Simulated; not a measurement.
**Formation energy and levels of the substitutional impurity Co_B in BP (F-43m)**

Aim: at which Fermi levels does Co_B in BP (F-43m) change its charge? The model is a cell of 54 host atoms with 1 B taken out and 1 Co put in.

Main program and level: unnamed code; place-levels on r2SCAN runs: charge-transition levels and formation energies with image-charge correction and potential alignment at the atomic sites; PAW set soft_1.

## (1) The structure

The cell holds 54 atoms: 26 B, 27 P and 1 Co. Its edges and angles: a = 9.623 Å, b = 9.623 Å, c = 9.623 Å, α = 60.0°, β = 60.0°, γ = 60.0°. It derives from BP (space group F-43m). Nearest the centre at fractional (0.667, 0.333, 0.667): Co47 at 0.00 Å, P22 at 1.96 Å, P40 at 1.96 Å, P24 at 1.96 Å, P28 at 1.96 Å, B41 at 3.21 Å, B35 at 3.21 Å, B29 at 3.21 Å.

Known beforehand: the electronic dielectric constant, 9.31, and the static one, 9.42, computed on the host (DFPT, PBEsol, on the r2SCAN cell), and a cell off the functional's own equilibrium shifts the ionic part.

The cell's shortest repeat is 9.6 Å.

## (2) What was run first

A transition level is the Fermi level at which two charge states cost the same, so each charge needs its own total energy, at its own relaxed structure.

Each atom starts 0.05 Å or so off its site in a random direction: a symmetric start keeps its symmetry, and would miss off-centre moves and Jahn–Teller distortions. Forces are taken on a 2×2×2 shifted mesh. The cell holds 2 electrons more than the neutral one, with a uniform background that keeps it neutral on the whole.

The sampling was tested on the host first: at the k-points planned (1x1x1 shifted 0.25 0.25 0.25) its energy lies 0.152 eV an atom from the dense-mesh value, so the final energies take a denser sampling.

One state's input; the others differ in charge, spin, start and seed, and in occupations where the table says so.

File qm2.relax/input.yaml:

```yaml
crystal:
  lattice:
    - [0.0, 6.80455623, 6.80455623]
    - [6.80455623, 0.0, 6.80455623]
    - [6.80455623, 6.80455623, 0.0]
  atoms:
    - { symbol: B, position: [0.0, 0.0, 0.0] }
    - { symbol: P, position: [0.25, 0.25, 0.25] }
[... 2 atom lines left out ...]
    - { symbol: B, position: [0.0, 0.0, 0.66666667] }
    - { symbol: P, position: [0.25, 0.25, 0.91666667] }
[... 2 atom lines left out ...]
    - { symbol: B, position: [0.0, 0.33333333, 0.33333333] }
    - { symbol: P, position: [0.25, 0.58333333, 0.58333333] }
    - { symbol: B, position: [0.0, 0.33333333, 0.66666667] }
[... 10 atom lines left out ...]
    - { symbol: P, position: [0.58333333, 0.25, 0.58333333] }
[... 1 atom line left out ...]
    - { symbol: P, position: [0.58333333, 0.25, 0.91666667] }
    - { symbol: B, position: [0.33333333, 0.33333333, 0.0] }
    - { symbol: P, position: [0.58333333, 0.58333333, 0.25] }
[... 1 atom line left out ...]
    - { symbol: P, position: [0.58333333, 0.58333333, 0.58333333] }
    - { symbol: B, position: [0.33333333, 0.33333333, 0.66666667] }
[... 5 atom lines left out ...]
    - { symbol: B, position: [0.33333333, 0.66666667, 0.66666667] }
[... 1 atom line left out ...]
    - { symbol: B, position: [0.66666667, 0.0, 0.0] }
[... 2 atom lines left out ...]
    - { symbol: P, position: [0.91666667, 0.25, 0.58333333] }
    - { symbol: B, position: [0.66666667, 0.0, 0.66666667] }
[... 1 atom line left out ...]
    - { symbol: B, position: [0.66666667, 0.33333333, 0.0] }
[... 1 atom line left out ...]
    - { symbol: B, position: [0.66666667, 0.33333333, 0.33333333] }
[... 1 atom line left out ...]
    - { symbol: Co, position: [0.66666667, 0.33333333, 0.66666667] }
[... 3 atom lines left out ...]
    - { symbol: B, position: [0.66666667, 0.66666667, 0.33333333] }
[... 1 atom line left out ...]
    - { symbol: B, position: [0.66666667, 0.66666667, 0.66666667] }
    - { symbol: P, position: [0.91666667, 0.91666667, 0.91666667] }
  host:
    repeats: [3, 3, 3]
    atoms:
      - { symbol: B, position: [0.0, 0.0, 0.0] }
      - { symbol: P, position: [0.75, 0.75, 0.75] }
total_charge: -2
basis:
  ecutwfc: 500
  xc_grid: 2
hamiltonian:
  xc: r2scan
  pseudopotentials: { kind: paw, paw: { folder: soft_1 } }
kpoints:
  mp_grid: { grid: [2, 2, 2], shift: [0.5, 0.5, 0.5] }
scf:
  occupations: { method: fixed }
  max_iter: 80
output:
  forces: true
  charged_corrections:
    epsilon: 9.31
    static_epsilon: 9.42
    defect_position: [0.666667, 0.333333, 0.666667]
relax:
  f_tol: 0.02
  max_steps: 80
  random_displacement: { amplitude: 0.05, seed: 3922 }
checkpoint:
  write: "../qm2.relax.run"
  compress: false
  write_wavefunctions: true
  write_every: 100000
```

The run is started by

```console
> dft run input.yaml --threads 4 --pin off --max-ram 7536MiB --backend cpu --events-out ev --progress --plain --runs-dir out
```

The run of this state that the levels use, under r2SCAN:

File qm2.point/input.yaml:

```yaml
crystal:
  checkpoint: "../qm2.relax.run"
  host: checkpoint
total_charge: -2
basis:
  ecutwfc: 500
  xc_grid: 2
hamiltonian:
  xc: r2scan
  pseudopotentials: { kind: paw, paw: { folder: soft_1 } }
kpoints:
  mp_grid: { grid: [2, 2, 2], shift: [0.5, 0.5, 0.5] }
scf:
  occupations: { method: fixed }
  max_iter: 80
output:
  forces: true
  eigenvalues: true
  charged_corrections:
    epsilon: 9.31
    static_epsilon: 9.42
    defect_position: [0.666667, 0.333333, 0.666667]
  eigenstates: { localisation: true }
  populations: true
  band_densities: [{ bands: [v1, v1] }, { bands: [c1, c1] }]
  write_density: true
  write_potential: true
  volumetric_format: npy
  elf: true
checkpoint:
  read: "../qm2.relax.run"
  write: "../qm2.point.run"
  compress: false
  write_wavefunctions: false
  write_every: 100000
```

Relaxations under r2SCAN at a 2×2×2 shifted mesh; times on 4 threads of Arm Neoverse V1, shared host:

```
charge  moment (μB)  occupations    outcome  steps  largest displacement against the far atoms (Å)     time
    −2            0        fixed  converged     11                                            0.19  6.2 min
    −2            2        fixed  converged      6                                            0.11  7.5 min
    −1            1        fixed    timeout     10                                               -   17 min
    −1            3        fixed  converged      5                                            0.13  6.1 min
     0            0        fixed  converged      6                                            0.13  3.3 min
     0            4        fixed  converged     11                                            0.16   14 min
     0            2        fixed  converged      5                                            0.17  6.5 min
    +1            1        fixed  converged      5                                            0.14    7 min
    +1            5        fixed  converged      8                                            0.18   12 min
    +1            3        fixed  converged      9                                            0.17   10 min
```

Single points under r2SCAN at a 2×2×2 shifted mesh; times on 4 threads of Arm Neoverse V1, shared host:

```
charge  moment (μB)  occupations    outcome  time
    −2            0        fixed  converged  30 s
    −2            2        fixed  converged  69 s
    −1            3        fixed  converged  68 s
     0            0        fixed  converged  41 s
     0            4        fixed  converged  68 s
     0            2        fixed  converged  62 s
    +1            1        fixed  converged  62 s
    +1            5        fixed  converged  61 s
    +1            3        fixed  converged  71 s
```

Distances (Å) from Co47 to the nearest atoms after relaxation with r2SCAN:

```
charge  moment (μB)      1.      2.      3.      4.      5.      6.
    −2            0  P 2.03  P 2.04  P 2.05  P 2.05  B 3.13  B 3.13
    −2            2  P 2.06  P 2.06  P 2.06  P 2.07  B 3.19  B 3.19
    −1            3  P 2.09  P 2.09  P 2.09  P 2.09  B 3.23  B 3.23
     0            0  P 2.08  P 2.08  P 2.08  P 2.09  B 3.18  B 3.18
     0            4  P 2.10  P 2.12  P 2.12  P 2.12  B 3.22  B 3.22
     0            2  P 2.09  P 2.09  P 2.10  P 2.10  B 3.20  B 3.21
    +1            1  P 2.10  P 2.10  P 2.10  P 2.11  B 3.22  B 3.22
    +1            5  P 2.13  P 2.14  P 2.14  P 2.14  B 3.23  B 3.23
    +1            3  P 2.09  P 2.10  P 2.10  P 2.11  B 3.20  B 3.21
```

## (3) Levels against the band edges, r2SCAN

A charged cell interacts with its images and the background, and its potential has another zero than the host's. place-levels removes the first by a point-charge model, screened by the static dielectric constant since the ions have relaxed around the charge, and the second by comparing potentials at atoms far from the defect.

The host is a run of the defect-free crystal in the same cutoffs, grids and k-points, so that basis and sampling errors cancel in part in the differences. The host is run in a cell of 2 atoms on a matching mesh. Its band edges are searched through the zone by a band path, so the gap is smaller than, or equal to, that on the mesh. Chemical potentials are energies per atom of B (alpha-rhombohedral (B12)) and Co (hcp), run with the same functional and cutoff.

File levels.point.yaml:

```yaml
host:
  run: host.point.run
states: [qm2.point.run, qm2_M2.point.run, qm1_M3.point.run, q0.point.run, q0_M4.point.run, q0_M2.point.run, qp1_M1.point.run, qp1_M5.point.run, qp1_M3.point.run]
geometry_from:
  qm2.point.run: qm2.relax.run
  qm2_M2.point.run: qm2_M2.relax.run
  qm1_M3.point.run: qm1_M3.relax.run
  q0.point.run: q0.relax.run
  q0_M4.point.run: q0_M4.relax.run
  q0_M2.point.run: q0_M2.relax.run
  qp1_M1.point.run: qp1_M1.relax.run
  qp1_M5.point.run: qp1_M5.relax.run
  qp1_M3.point.run: qp1_M3.relax.run
  host.point.run: host.relax.run
chemical_potentials:
  B:
    energy: -156.554104
    dataset: <sha256 of the dataset>
  Co:
    energy: -5131.524454
    dataset: <sha256 of the dataset>
epsilon: 9.31
static_epsilon: 9.42
vertical:
  - { from: qm2.point.run, to: qm2.point_neutral.run }
  - { from: qm2_M2.point.run, to: qm2_M2.point_neutral.run }
  - { from: qm1_M3.point.run, to: qm1_M3.point_neutral.run }
  - { from: qp1_M1.point.run, to: qp1_M1.point_neutral.run }
  - { from: qp1_M5.point.run, to: qp1_M5.point_neutral.run }
  - { from: qp1_M3.point.run, to: qp1_M3.point_neutral.run }
```

The run is started by

```console
> dft place-levels levels.point.yaml -- --threads 4 --pin off --max-ram 7536MiB
```

Numbers of over 12 decimals in the logs are rounded to 6 here.

Log:

```text
[... repeated set-up lines and file paths are left out, and long positions are rounded to six places ...]
(+1/0) 0.336 eV above the valence edge, 1.071 eV under the conduction edge
(0/-1) 0.977 eV above the valence edge, 0.430 eV under the conduction edge
(-1/-2) 1.407 eV above the valence edge (+2.036 eV without the band-filling correction), 0.000 eV under the conduction edge
formation energy of charge +1: +2.347 eV with the Fermi level at the valence edge
formation energy of charge 0: +2.683 eV with the Fermi level at the valence edge
formation energy of charge -1: +3.660 eV with the Fermi level at the valence edge
formation energy of charge -2: +5.067 eV with the Fermi level at the valence edge
vertical -2 to 0: no energy, since no alignment is typed
  the change from vertical[0].from (qm2.point.run) to vertical[0].to (qm2.point_neutral.run): by its potential at epsilon 9.31 it stands at 0.642 0.293 0.625, with an rms radius of about 2.1 Å (1.3 1.2 1.2 Å across the planes of the cell's vectors); [...]
vertical -2 to 0: no energy, since no alignment is typed
  the change from vertical[1].from (qm2_M2.point.run) to vertical[1].to (qm2_M2.point_neutral.run): by its spins about the atoms it stands at 0.659 0.325 0.658, with an rms radius of about 1.9 Å (1.1 1.1 1.1 Å across the planes of the cell's vectors); [...]
vertical -1 to 0: no energy, since no alignment is typed
  the change from vertical[2].from (qm1_M3.point.run) to vertical[2].to (qm1_M3.point_neutral.run): by its potential at epsilon 9.31 it stands at 0.626 0.292 0.626, with an rms radius of about 2.4 Å (1.4 1.4 1.4 Å across the planes of the cell's vectors); [...]
vertical +1 to 0: no energy, since no alignment is typed
[...]
of states[8] (qp1_M3.point.run): it parts from the run at its places by a charge that spreads by about 3.5 Å along one vector (1.4 Å or more is wide), by its potential at epsilon 9.31, taken for that of held ions (one typed too small widens it), where the [...]
  of states[7] (qp1_M5.point.run): it parts from the run at its places by a charge that spreads by about 2.2 Å along one vector (1.4 Å or more is wide), by its potential at epsilon 9.31, taken for that of held ions (one typed too small widens it), where the [...]
  of states[5] (q0_M2.point.run): band_overlap_at_count; stability_check_not_made; of the run under geometry_from: band_overlap_at_count
  of states[4] (q0_M4.point.run): its alignment with the host at atomic sites is doubtful: the mean over the far sites moves by +0.0810 eV from their farther parts to their nearer, more than 0.05 eV. [...]
  of states[0] (qm2.point.run): it parts from the run that its charge is read beside by 2 carriers, of which the mean alone is read, by its potential at epsilon 9.31, taken for that of held ions (one typed too small widens it): that is narrow, but one of them [...]
  of vertical[0].from (qm2.point.run): band_overlap_at_count; of the run under geometry_from: band_overlap_at_count; [...]
  of vertical[1].from (qm2_M2.point.run): stability_check_not_made; [...]
  of vertical[2].from (qm1_M3.point.run): stability_check_not_made; [...]
  of vertical[3].from (qp1_M1.point.run): stability_check_not_made
  of vertical[4].from (qp1_M5.point.run): its moments are held at its close (magnetization.spin_locking), by a field of 0.471 eV a Bohr magneton, and its energy and levels are of the state that this holds: a run that lets them go can end lower; [...]
  of vertical[5].from (qp1_M3.point.run): its moments are held at its close (magnetization.spin_locking), by a field of 0.610 eV a Bohr magneton, and its energy and levels are of the state that this holds: a run that lets them go can end lower; [...]
```

Wall time 0.96 s (4 threads of Arm Neoverse V1, shared host).

Levels between the charges placed, in eV above the valence top:

```
        gap (eV)  (+1/0)  (0/−1)  (−1/−2)
r2SCAN      1.41    0.34    0.98     1.41
```

Corrections by state:

```
charge  moment (μB)  image terms and alignment (eV)  band filling (eV)  ε used  over the lowest of its charge, as the program ranks them, band filling apart (eV)
    +1          1.0                           0.359                  -    9.42                                                                              0.000
     0          0.0                           0.000                  -       -                                                                              0.000
    −1          3.0                           0.041                  -    9.42                                                                              0.000
    −2          2.0                           0.517             -0.629    9.42                                                                              0.000
    +1          3.0                           0.311                  -    9.42                                                                              1.029
    +1          5.0                           0.329                  -    9.42                                                                              2.232
     0          2.0                           0.000                  -       -                                                                              0.004
     0          4.0                           0.000                  -       -                                                                              1.175
    −2          0.0                           0.532                  -    9.42                                                                              0.256
```

The charged structures listed were also run neutral, and place-levels reads from each pair, by the potential or the spins, how wide the charge is by which they differ; that can be the carrier of either run.

```
charge  rms radius (Å)  spread where it is widest against the cell (Å)  wide from (Å)  reading
    +1             2.2                                            1.24           1.36   narrow
    −1             2.4                                            1.39           1.36     wide
    −2             1.9                                            1.08           1.36   narrow
```

The neutral runs of these pairs need not share the spin of the lowest neutral state, and very wide values only mean spread over the cell.

From the program's caveats on the states, each cut to its opening words:

- charge +1 (1 μB): its alignment with the host at atomic sites is doubtful: the mean over the far sites moves by -0.1218 eV from their farther parts to their nearer, more than [...]
- charge +1 (1 μB), −1 (3 μB), −2 (2 μB), +1 (3 μB), +1 (5 μB), 0 (2 μB), 0 (4 μB): flagged: stability check not made
- charge −1 (3 μB): it parts from the run at its places by a charge that spreads by about 1.4 Å along one vector (1.4 Å or more is wide), by its potential at epsilon 9.31, taken [...]
- charge −1 (3 μB): its alignment with the host at atomic sites is doubtful: the mean over the far sites moves by +0.1394 eV from their farther parts to their nearer, more than [...]
- charge −2 (2 μB): it parts from the run that its charge is read beside by 2 carriers, of which the mean alone is read, by the spins about the atoms: that is narrow, but one of [...]
- charge −2 (2 μB): a band-filling correction moves a carrier to the host's band edge, which changes its energy by -0.629 eV
- charge −2 (2 μB): its alignment with the host at atomic sites is doubtful: the mean over the far sites moves by +0.2175 eV from their farther parts to their nearer, more than [...]
- charge +1 (3 μB): it parts from the run at its places by a charge that spreads by about 3.5 Å along one vector (1.4 Å or more is wide), by its potential at epsilon 9.31, taken [...]
- charge +1 (3 μB): its moments are held at its close (magnetization.spin_locking), by a field of 0.610 eV a Bohr magneton, and its energy and levels are of the state that this [...]
- charge +1 (3 μB), +1 (5 μB), 0 (2 μB), −2: filled levels lie above empty ones at the fixed electron count
- charge +1 (5 μB): it parts from the run at its places by a charge that spreads by about 2.2 Å along one vector (1.4 Å or more is wide), by its potential at epsilon 9.31, taken [...]
- charge +1 (5 μB): its alignment with the host at atomic sites is doubtful: the mean over the far sites moves by +0.0841 eV from their farther parts to their nearer, more than [...]
- charge +1 (5 μB): its moments are held at its close (magnetization.spin_locking), by a field of 0.471 eV a Bohr magneton, and its energy and levels are of the state that this [...]
- charge 0 (4 μB): its alignment with the host at atomic sites is doubtful: the mean over the far sites moves by +0.0810 eV from their farther parts to their nearer, more than [...]

Chemical potentials of the elements' reference phases, run alike. Formation energies (elemental references), with the Fermi level at the valence top and at the conduction bottom (gap 1.41 eV):

```
charge  at valence top (eV)  at conduction bottom (eV)  correction included (eV)
    +1                 2.35                       3.75                      0.36
     0                 2.68                       2.68                      0.00
    −1                 3.66                       2.25                      0.04
    −2                 5.07                       2.25                     -0.11
```

Fermi level (eV), lowest formation energy (eV) and a bar from the least value:
```
     0.00       2.35 #######
     0.13       2.47 ###############
     0.26       2.60 ########################
     0.38       2.68 ##############################
     0.51       2.68 ##############################
     0.64       2.68 ##############################
     0.77       2.68 ##############################
     0.90       2.68 ##############################
     1.02       2.64 ###########################
     1.15       2.51 ##################
     1.28       2.38 #########
     1.41       2.25
```

## (4) Results

- gap of the host: 1.41 eV (r2SCAN)
- level (plus 1/0): 0.34 eV above the valence top
- level (0/minus 1): 0.98 eV above the valence top
- level (minus 1/minus 2): 1.41 eV above the valence top, at the conduction bottom (2.04 eV above the valence top without the band-filling term)
- lowest of the charges placed, just above the valence top (0.02 eV): +1
- lowest of the charges placed, just below the conduction bottom (0.02 eV): −1
- lowest formation energy at mid-gap of the charges run, elemental references: 2.68 eV

**Reading.** Of the charges placed (−2, −1, 0 and +1), the lowest changes at 0.34 eV (+1/0) and 0.98 eV (0/−1) above the valence top, in a gap of 1.41 eV. (+1/0) lies nearer to a band edge than the share of the finite-size correction in it (0.36 eV), and that correction holds for a localised charge alone. Charges above +1 were not placed, so these runs say nothing of levels that involve them. States placed: +1 at 1 μB, 3 μB and 5 μB; 0 at 0 μB, 2 μB and 4 μB; −1 at 3 μB; −2 at 2 μB and 0 μB. Other spin states or structures, where not listed, weren't placed. The program finds carriers beyond a band edge of the host and adds a band-filling term at charge −2 (-0.63 eV); steps to such a charge show no bound level, and a defect level inside a band would be read the same way. Co is taken at its element; compounds, which aren't counted here, bound the chemical potentials and would shift these formation energies. The program doubts the alignment of potentials for at least one state, a sign that the cell is small. What this leaves open: r2SCAN makes the gap too small and tends to spread out bound carriers.

[Logs are printed without paths, hosts, clocks, repeated set-up lines and the standing remarks that a program may print on its own settings, such as how far it seeks lower states.]

[Hosts, paths, dates, database ids (printed as entryN), source tags and the programs' standing remarks are cut or masked in the printed files.]

[Where a table of states has a column of steps, it counts the stored structures, which are thinned; the runs took as many ionic steps or more.]

[A defect's name tells the site on which it was built; relaxed atoms can leave that site.]

[For some hosts the program warned that the k-mesh of the response run may be too coarse for force constants and the static dielectric constant; such warnings are not shown here.]
